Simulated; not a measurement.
# Functionals and the couplings of TiOs (Pm-3m), part 2 of 3

Each step names its level of theory.

So far, highest frequency, solved or plainly interpolated (cm⁻¹): step 3 (couplings at the supercell's wavevectors: Gaussian smearing …) 398.

## (4) Couplings from displaced supercells: a Hubbard U, Gaussian smearing of 0.3 eV

Displaced supercells give the couplings at their own wavevectors under any functional, without linear response.

This step: DFT PBEsol+U, scalar-relativistic, plane waves, PAW.

input.yaml

```yaml
crystal:
  lattice:
    - [3.0606356518, 0.0, 0.0]
    - [0.0, 3.0606356518, 0.0]
    - [0.0, 0.0, 3.0606356518]
  atoms:
    - { symbol: Ti, position: [0.5, 0.5, 0.5] }
    - { symbol: Os, position: [0.0, 0.0, 0.0] }
kpoints:
  mp_grid: { grid: [8, 8, 8] }
hamiltonian:
  xc: pbesol
  hubbard: { sites: [{ species: Ti, l: d, u_eff: 4.0 }] }
scf:
  occupations: { method: gaussian, width: 0.3 }
output:
  eigenvalues: true
phonons:
  method: fd
  supercell: [2, 2, 2]
  temperatures: { t_max: 1000, t_step: 50 }
  qpath:
    path:
      - [[0.0, 0.0, 0.0], [0.0, 0.5, 0.0], [0.5, 0.5, 0.0], [0.0, 0.0, 0.0], [0.5, 0.5, 0.5], [0.0, 0.5, 0.0]]
      - [[0.5, 0.5, 0.5], [0.5, 0.5, 0.0]]
    npoints: 10
  commensurate_couplings: {}
```

Launch:

```sh
dft run input.yaml --threads 8 --pin off --max-ram 20480MiB --backend cpu --events-out ev --progress --plain --runs-dir out
```

Numbers of over 12 decimals in the logs are rounded to 6 here.

Log:

```text
Ti: projections on atomic orbitals take those of the free atom [Ne] 3s2 3p6 3d2 4s2, of charge +0.00 (hamiltonian.pseudopotentials.projection_atoms); the dataset's partial waves leave at most 4.1e-7 of an orbital's norm unspanned inside its sphere
Os: projections on atomic orbitals take those of the free atom [Kr 4d10 4f14] 5s2 5p6 5d6 6s2, of charge +0.00 (hamiltonian.pseudopotentials.projection_atoms); the dataset's partial waves leave at most 7.8e-5 of an orbital's norm unspanned inside its sphere
[...]
Crystal: 16 atoms, lattice volume = 229.364 Å³
Basis set: ecut = 420 eV, 4457 PW (Γ), exchange–correlation on 90×90×90 points (8 copies of the dense FFT grid, shifted against one another)
Bands: 144, of which v1, the nominal top of the filled ones, is band 112 counted from 1 (111 counted from 0)
Symmetry: 384 space group operations
k-points: 10 of 64
[...]
SCF iter   1: F=—  HF=-109782.025212 eV  |F-HF|=—  |Δ(HF+E_count)|=         —  Δρ=8.53e-2  dr2=1.57e1  ethr=3.10e-3  ⟨swp⟩=4.4  Hψ=4195  notcnv=0
[...]
SCF iter  11: F=-109778.814617 eV  HF=-109778.814617 eV  |F-HF|=4.37e-11  |Δ(HF+E_count)|=  1.75e-10  Δρ=4.84e-8  dr2=6.38e-12  ethr=1.00e-12  ⟨swp⟩=8.5  Hψ=5467  notcnv=0
SCF 1 converged in 11 iterations: F = -109778.814617 eV  dr2 = 6.38e-12
[...]
Crystal: 2 atoms, lattice volume = 28.670 Å³
Basis set: ecut = 420 eV, 587 PW (Γ), exchange–correlation on 48×48×48 points (8 copies of the dense FFT grid, shifted against one another)
Bands: 18, of which v1, the nominal top of the filled ones, is band 14 counted from 1 (13 counted from 0)
Symmetry: 48 space group operations
k-points: 35 of 512
[...]
SCF iter   2: F=-13722.351827 eV  HF=-13722.351827 eV  |F-HF|=8.00e-11  |Δ(HF+E_count)|=   7.29e-8  Δρ=4.26e-7  dr2=9.01e-11  ethr=1.00e-12  ⟨swp⟩=2.5  Hψ=1293  notcnv=0
SCF 2 converged in 2 iterations: F = -13722.351827 eV  dr2 = 9.01e-11
[...]
Symmetry: 6 space group operations
k-points: 13 of 64 (time reversal used)
[...]
SCF iter  10: F=-109778.814564 eV  HF=-109778.814564 eV  |F-HF|=0.00e0  |Δ(HF+E_count)|=  2.91e-11  Δρ=1.63e-8  dr2=1.05e-12  ethr=1.00e-12  ⟨swp⟩=5.1  Hψ=5870  notcnv=0
SCF 3 converged in 10 iterations: F = -109778.814564 eV  dr2 = 1.05e-12
[...]
Symmetry: 4 space group operations
k-points: 21 of 64 (time reversal used)
[...]
SCF iter  10: F=-109778.814571 eV  HF=-109778.814571 eV  |F-HF|=0.00e0  |Δ(HF+E_count)|=  2.91e-11  Δρ=1.67e-8  dr2=9.22e-13  ethr=1.00e-12  ⟨swp⟩=4.9  Hψ=9407  notcnv=0
SCF 4 converged in 10 iterations: F = -109778.814571 eV  dr2 = 9.22e-13
[...]
SCF converged after 11 iterations
Free energy (F): -109778.814617 eV
[...]
Internal energy: -109778.673321 eV  (E = F + TS)
E sigma→0 (E₀):  -109778.743969 eV
Entropy (-TS):   -0.141297 eV (-8.831 meV/atom)
Fermi energy:    21.178966 eV
[...]
--- Band table (eV; the first three rows and the last of 10) ---
  k-point 0: bands = [... 108 lower, 20.8138, 21.5566, 21.5566, 21.5566, 21.5566, 21.5566, 21.5566, 21.5810, ... 28 higher]
  k-point 1: bands = [... 108 lower, 21.0090, 21.0453, 21.0453, 21.1285, 21.1285, 21.2491, 21.2491, 21.6323, ... 28 higher]
  k-point 2: bands = [... 108 lower, 20.3129, 20.3129, 20.3129, 20.3129, 21.8203, 21.8203, 21.8203, 21.8203, ... 28 higher]
  k-point 9: bands = [... 108 lower, 18.0966, 18.0966, 18.0966, 18.0966, 22.9375, 22.9375, 22.9375, 22.9375, ... 28 higher]
[...]
ASR residual: 1.103e-4 → 0.000e0 eV/Å²; symmetrization residual: 4.073e-5 eV/Å²
  largest component of a force at the reference: 8.1e-28 eV/Å
  ASR residual per site (eV/Å²): 1.10e-4 3.40e-5
  Γ frequencies (cm⁻¹): 0.00 0.00 0.00 237.67 237.67 237.67
[...]
--- Electron–phonon couplings at the supercell's wavevectors ---
  state of the undisplaced supercell: not shown to be the lowest; the run lists against it: filled_band_counts_differ_across_k_points
[...]
```

Wall time 49 s (8 threads of Arm Neoverse N1, shared host); peak memory 2.1 GiB; 5.9 min of CPU time.

Numbers from this step:

* zero point energy: 0.08131 eV/cell
* highest frequency, solved or plainly interpolated: 415.4 cm⁻¹
* Debye temperature (second moment): 433 K

At the supercell's wavevectors; few wavevectors, no converged lambda. Couplings at the supercell's wavevectors:

| channel | q1 | q2 | q3 | star | mode | omega (meV) | lambda, width 0.196 eV | lambda, width 0.393 eV | <D²> (eV/Å)², width 0.196 eV | <D²> (eV/Å)², width 0.393 eV |
| --- | --- | --- | --- | --- | --- | --- | --- | --- | --- | --- |
| 1 | 0 | 0 | 0 | 1 | 4 | 29.47 | 9.00e-4 | 0.0522 | 0.003389 | 0.46 |
| 1 | 0 | 0 | 0 | 1 | 5 | 29.47 | 9.00e-4 | 0.0522 | 0.003389 | 0.46 |
| 1 | 0 | 0 | 0 | 1 | 6 | 29.47 | 9.00e-4 | 0.0522 | 0.003389 | 0.46 |
| 1 | 0 | 0 | 0.5 | 3 | 1 | 17.29 | 0.001741 | 0.005603 | 0.01387 | 0.09995 |
| 1 | 0 | 0 | 0.5 | 3 | 2 | 17.29 | 0.001741 | 0.005603 | 0.01387 | 0.09995 |
| 1 | 0 | 0 | 0.5 | 3 | 3 | 22.11 | 0.07279 | 0.03085 | 0.9482 | 0.9001 |
| 1 | 0 | 0 | 0.5 | 3 | 4 | 27.66 | 0.08996 | 0.0726 | 0.4614 | 0.834 |
| 1 | 0 | 0 | 0.5 | 3 | 5 | 27.66 | 0.08996 | 0.0726 | 0.4614 | 0.834 |
| 1 | 0 | 0 | 0.5 | 3 | 6 | 51.5 | 0.02588 | 0.01371 | 0.4604 | 0.546 |
| 1 | 0 | 0.5 | 0.5 | 3 | 1 | 18.09 | 1.19e-5 | 0.02209 | 1.19e-4 | 0.4263 |
| 1 | 0 | 0.5 | 0.5 | 3 | 2 | 19.63 | 0.03137 | 0.02208 | 0.3121 | 0.4236 |
| 1 | 0 | 0.5 | 0.5 | 3 | 3 | 19.63 | 0.03137 | 0.02208 | 0.3121 | 0.4236 |
| 1 | 0 | 0.5 | 0.5 | 3 | 4 | 28.12 | 0.1467 | 0.08397 | 0.893 | 0.9854 |
| 1 | 0 | 0.5 | 0.5 | 3 | 5 | 40.54 | 0.001443 | 0.0101 | 0.01914 | 0.2583 |
| 1 | 0 | 0.5 | 0.5 | 3 | 6 | 40.54 | 0.001443 | 0.0101 | 0.01914 | 0.2583 |
| 1 | 0.5 | 0.5 | 0.5 | 1 | 1 | 22.33 | 0.02119 | 0.03541 | 0.236 | 0.7268 |
| 1 | 0.5 | 0.5 | 0.5 | 1 | 2 | 22.33 | 0.02119 | 0.03541 | 0.236 | 0.7268 |
| 1 | 0.5 | 0.5 | 0.5 | 1 | 3 | 22.33 | 0.02119 | 0.03541 | 0.236 | 0.7268 |
| 1 | 0.5 | 0.5 | 0.5 | 1 | 4 | 39.51 | 0.1183 | 0.05089 | 1.038 | 0.8231 |
| 1 | 0.5 | 0.5 | 0.5 | 1 | 5 | 39.51 | 0.1183 | 0.05089 | 1.038 | 0.8231 |
| 1 | 0.5 | 0.5 | 0.5 | 1 | 6 | 39.51 | 0.1183 | 0.05089 | 1.038 | 0.8231 |

Among the solved wavevectors the lowest mode, translations apart, is 139 cm⁻¹, so these are real on this k mesh.

Between step 3 and this run (PBEsol+U (U 4 eV) and U eff Ti: 4.0 eV) the value for the highest frequency, solved or plainly interpolated moves from 398 cm⁻¹ to 415 cm⁻¹ (+4 %).

## (5) Couplings at the supercell's wavevectors: r2SCAN at the same cell, Gaussian smearing of 0.3 eV

Displaced supercells give the couplings at their own wavevectors under any functional, without linear response.

This step: DFT r2SCAN, scalar-relativistic, plane waves, PAW.

Changes to input.yaml since step 4:

```diff
@@ -11,4 +11,3 @@
 hamiltonian:
-  xc: pbesol
-  hubbard: { sites: [{ species: Ti, l: d, u_eff: 4.0 }] }
+  xc: r2scan
 scf:
```

Log:

```text
[...]
Crystal: 16 atoms, lattice volume = 229.364 Å³
Basis set: ecut = 500 eV, 5743 PW (Γ), exchange–correlation on 225×225×225 points (125 copies of the dense FFT grid, shifted against one another)
Bands: 144, of which v1, the nominal top of the filled ones, is band 112 counted from 1 (111 counted from 0)
Symmetry: 384 space group operations
k-points: 10 of 64
[...]
SCF iter   1: F=—  HF=-111229.039779 eV  |F-HF|=—  |Δ(HF+E_count)|=         —  Δρ=5.71e-8  dr2=3.74e-12  dr2_τ=4.80e-12  ethr=1.00e-12  ⟨swp⟩=3.0  Hψ=3638  notcnv=0
[...]
SCF iter   2: F=-111229.039779 eV  HF=-111229.039779 eV  |F-HF|=5.82e-11  |Δ(HF+E_count)|=    0.00e0  Δρ=3.53e-8  dr2=1.78e-12  dr2_τ=2.56e-13  ethr=1.00e-12  ⟨swp⟩=2.1  Hψ=2602  notcnv=0
SCF 1 converged in 2 iterations: F = -111229.039779 eV  dr2 = 1.78e-12
[...]
SCF iter   2: F=-111229.039779 eV  HF=-111229.039779 eV  |F-HF|=0.00e0  |Δ(HF+E_count)|=  5.82e-11  Δρ=2.25e-8  dr2=5.96e-13  dr2_τ=1.10e-13  ethr=1.00e-12  ⟨swp⟩=2.7  Hψ=3018  notcnv=0
SCF 2 converged in 2 iterations: F = -111229.039779 eV  dr2 = 5.96e-13
Crystal: 2 atoms, lattice volume = 28.670 Å³
Basis set: ecut = 500 eV, 739 PW (Γ), exchange–correlation on 96×96×96 points (64 copies of the dense FFT grid, shifted against one another)
Bands: 18, of which v1, the nominal top of the filled ones, is band 14 counted from 1 (13 counted from 0)
Symmetry: 48 space group operations
k-points: 35 of 512
[...]
SCF iter   2: F=-13903.629973 eV  HF=-13903.629973 eV  |F-HF|=1.84e-10  |Δ(HF+E_count)|=  6.91e-11  Δρ=6.34e-7  dr2=2.05e-10  dr2_τ=1.64e-11  ethr=1.00e-12  ⟨swp⟩=2.9  Hψ=1386  notcnv=0
SCF 3 converged in 2 iterations: F = -13903.629973 eV  dr2 = 2.05e-10
[...]
Symmetry: 6 space group operations
k-points: 13 of 64 (time reversal used)
[...]
SCF iter  10: F=-111229.039721 eV  HF=-111229.039721 eV  |F-HF|=2.91e-11  |Δ(HF+E_count)|=  1.46e-11  Δρ=1.70e-8  dr2=5.79e-13  dr2_τ=6.96e-14  ethr=1.00e-12  ⟨swp⟩=4.0  Hψ=6129  notcnv=0
SCF 4 converged in 10 iterations: F = -111229.039721 eV  dr2 = 5.79e-13
Symmetry: 4 space group operations
k-points: 21 of 64 (time reversal used)
[...]
SCF iter  10: F=-111229.039733 eV  HF=-111229.039733 eV  |F-HF|=1.46e-11  |Δ(HF+E_count)|=    0.00e0  Δρ=2.83e-8  dr2=1.95e-12  dr2_τ=1.82e-13  ethr=1.00e-12  ⟨swp⟩=4.2  Hψ=10468  notcnv=0
SCF 5 converged in 10 iterations: F = -111229.039733 eV  dr2 = 1.95e-12
SCF converged after 2 iterations
Free energy (F): -111229.039779 eV
[...]
Internal energy: -111228.884775 eV  (E = F + TS)
E sigma→0 (E₀):  -111228.962277 eV
Entropy (-TS):   -0.155004 eV (-9.688 meV/atom)
Fermi energy:    20.820773 eV
[...]
--- Band table (eV; the first three rows and the last of 10) ---
  k-point 0: bands = [... 108 lower, 20.5105, 21.4351, 21.4351, 21.4351, 21.4351, 21.4351, 21.4351, 21.5626, ... 28 higher]
  k-point 1: bands = [... 108 lower, 20.4329, 20.7079, 20.7079, 20.8138, 20.8138, 20.9669, 20.9669, 21.5338, ... 28 higher]
  k-point 2: bands = [... 108 lower, 20.0008, 20.0008, 20.0008, 20.0008, 21.5362, 21.5362, 21.7604, 21.7604, ... 28 higher]
  k-point 9: bands = [... 108 lower, 17.7496, 17.7496, 17.7496, 17.7496, 22.7895, 22.7895, 22.7895, 22.7895, ... 28 higher]
[...]
ASR residual: 7.768e-4 → 0.000e0 eV/Å²; symmetrization residual: 2.834e-5 eV/Å²
  largest component of a force at the reference: 1.7e-23 eV/Å
  ASR residual per site (eV/Å²): 7.77e-4 1.70e-4
  Γ frequencies (cm⁻¹): 0.00 0.00 0.00 240.44 240.44 240.44
[...]
--- Electron–phonon couplings at the supercell's wavevectors ---
  state of the undisplaced supercell: not shown to be the lowest
[...]
```

It took 75 s on 8 threads; peak memory 2.6 GiB.

Numbers from this step:

```yaml
zero_point_energy: 0.08197 eV/cell
highest_frequency_solved_or_plainly_interpolated: 414.2 cm⁻¹
debye_temperature_second_moment: 434 K
```

At the supercell's wavevectors; few wavevectors, no converged lambda. Couplings at the supercell's wavevectors:

| channel | q1 | q2 | q3 | star | mode | omega (meV) | lambda, width 0.196 eV | lambda, width 0.393 eV | <D²> (eV/Å)², width 0.196 eV | <D²> (eV/Å)², width 0.393 eV |
| --- | --- | --- | --- | --- | --- | --- | --- | --- | --- | --- |
| 1 | 0 | 0 | 0 | 1 | 4 | 29.81 | 3.62e-6 | 0.01186 | 1.95e-5 | 0.1157 |
| 1 | 0 | 0 | 0 | 1 | 5 | 29.81 | 3.62e-6 | 0.01186 | 1.95e-5 | 0.1157 |
| 1 | 0 | 0 | 0 | 1 | 6 | 29.81 | 3.62e-6 | 0.01186 | 1.95e-5 | 0.1157 |
| 1 | 0 | 0 | 0.5 | 3 | 1 | 17.92 | 0.001843 | 0.001259 | 0.02763 | 0.02945 |
| 1 | 0 | 0 | 0.5 | 3 | 2 | 17.92 | 0.001843 | 0.001259 | 0.02763 | 0.02945 |
| 1 | 0 | 0 | 0.5 | 3 | 3 | 22.95 | 0.1003 | 0.03851 | 2.467 | 1.477 |
| 1 | 0 | 0 | 0.5 | 3 | 4 | 26.77 | 0.04775 | 0.05302 | 0.402 | 0.6962 |
| 1 | 0 | 0 | 0.5 | 3 | 5 | 26.77 | 0.04775 | 0.05302 | 0.402 | 0.6962 |
| 1 | 0 | 0 | 0.5 | 3 | 6 | 51.36 | 0.01872 | 0.009947 | 0.5803 | 0.4809 |
| 1 | 0 | 0.5 | 0.5 | 3 | 1 | 18.12 | 7.31e-5 | 0.02063 | 8.53e-4 | 0.4247 |
| 1 | 0 | 0.5 | 0.5 | 3 | 2 | 20.86 | 0.02144 | 0.02076 | 0.2836 | 0.4839 |
| 1 | 0 | 0.5 | 0.5 | 3 | 3 | 20.86 | 0.02144 | 0.02076 | 0.2836 | 0.4839 |
| 1 | 0 | 0.5 | 0.5 | 3 | 4 | 28.4 | 0.2 | 0.08494 | 1.443 | 1.081 |
| 1 | 0 | 0.5 | 0.5 | 3 | 5 | 40.27 | 0.003501 | 0.006395 | 0.05309 | 0.171 |
| 1 | 0 | 0.5 | 0.5 | 3 | 6 | 40.27 | 0.003501 | 0.006395 | 0.05309 | 0.171 |
| 1 | 0.5 | 0.5 | 0.5 | 1 | 1 | 23.64 | 6.61e-4 | 0.01996 | 0.0122 | 0.56 |
| 1 | 0.5 | 0.5 | 0.5 | 1 | 2 | 23.64 | 6.61e-4 | 0.01996 | 0.0122 | 0.56 |
| 1 | 0.5 | 0.5 | 0.5 | 1 | 3 | 23.64 | 6.61e-4 | 0.01996 | 0.0122 | 0.56 |
| 1 | 0.5 | 0.5 | 0.5 | 1 | 4 | 38.65 | 0.1971 | 0.1039 | 2.444 | 1.959 |
| 1 | 0.5 | 0.5 | 0.5 | 1 | 5 | 38.65 | 0.1971 | 0.1039 | 2.444 | 1.959 |
| 1 | 0.5 | 0.5 | 0.5 | 1 | 6 | 38.65 | 0.1971 | 0.1039 | 2.444 | 1.959 |

Among the solved wavevectors the lowest mode, translations apart, is 144 cm⁻¹, so these are real on this k mesh.

Between step 3 and this run (r2SCAN and cutoff 500 eV) the value for the highest frequency, solved or plainly interpolated moves from 398 cm⁻¹ to 414 cm⁻¹ (+4 %).

(Part 2 of 3 ends here.)

[Logs are printed without paths, hosts, clocks, repeated set-up lines and the standing remarks that a program may print on its own settings, such as how far it seeks lower states.]

[Hosts, paths, dates, database ids (printed as entryN), source tags and the programs' standing remarks are cut or masked in the printed files.]
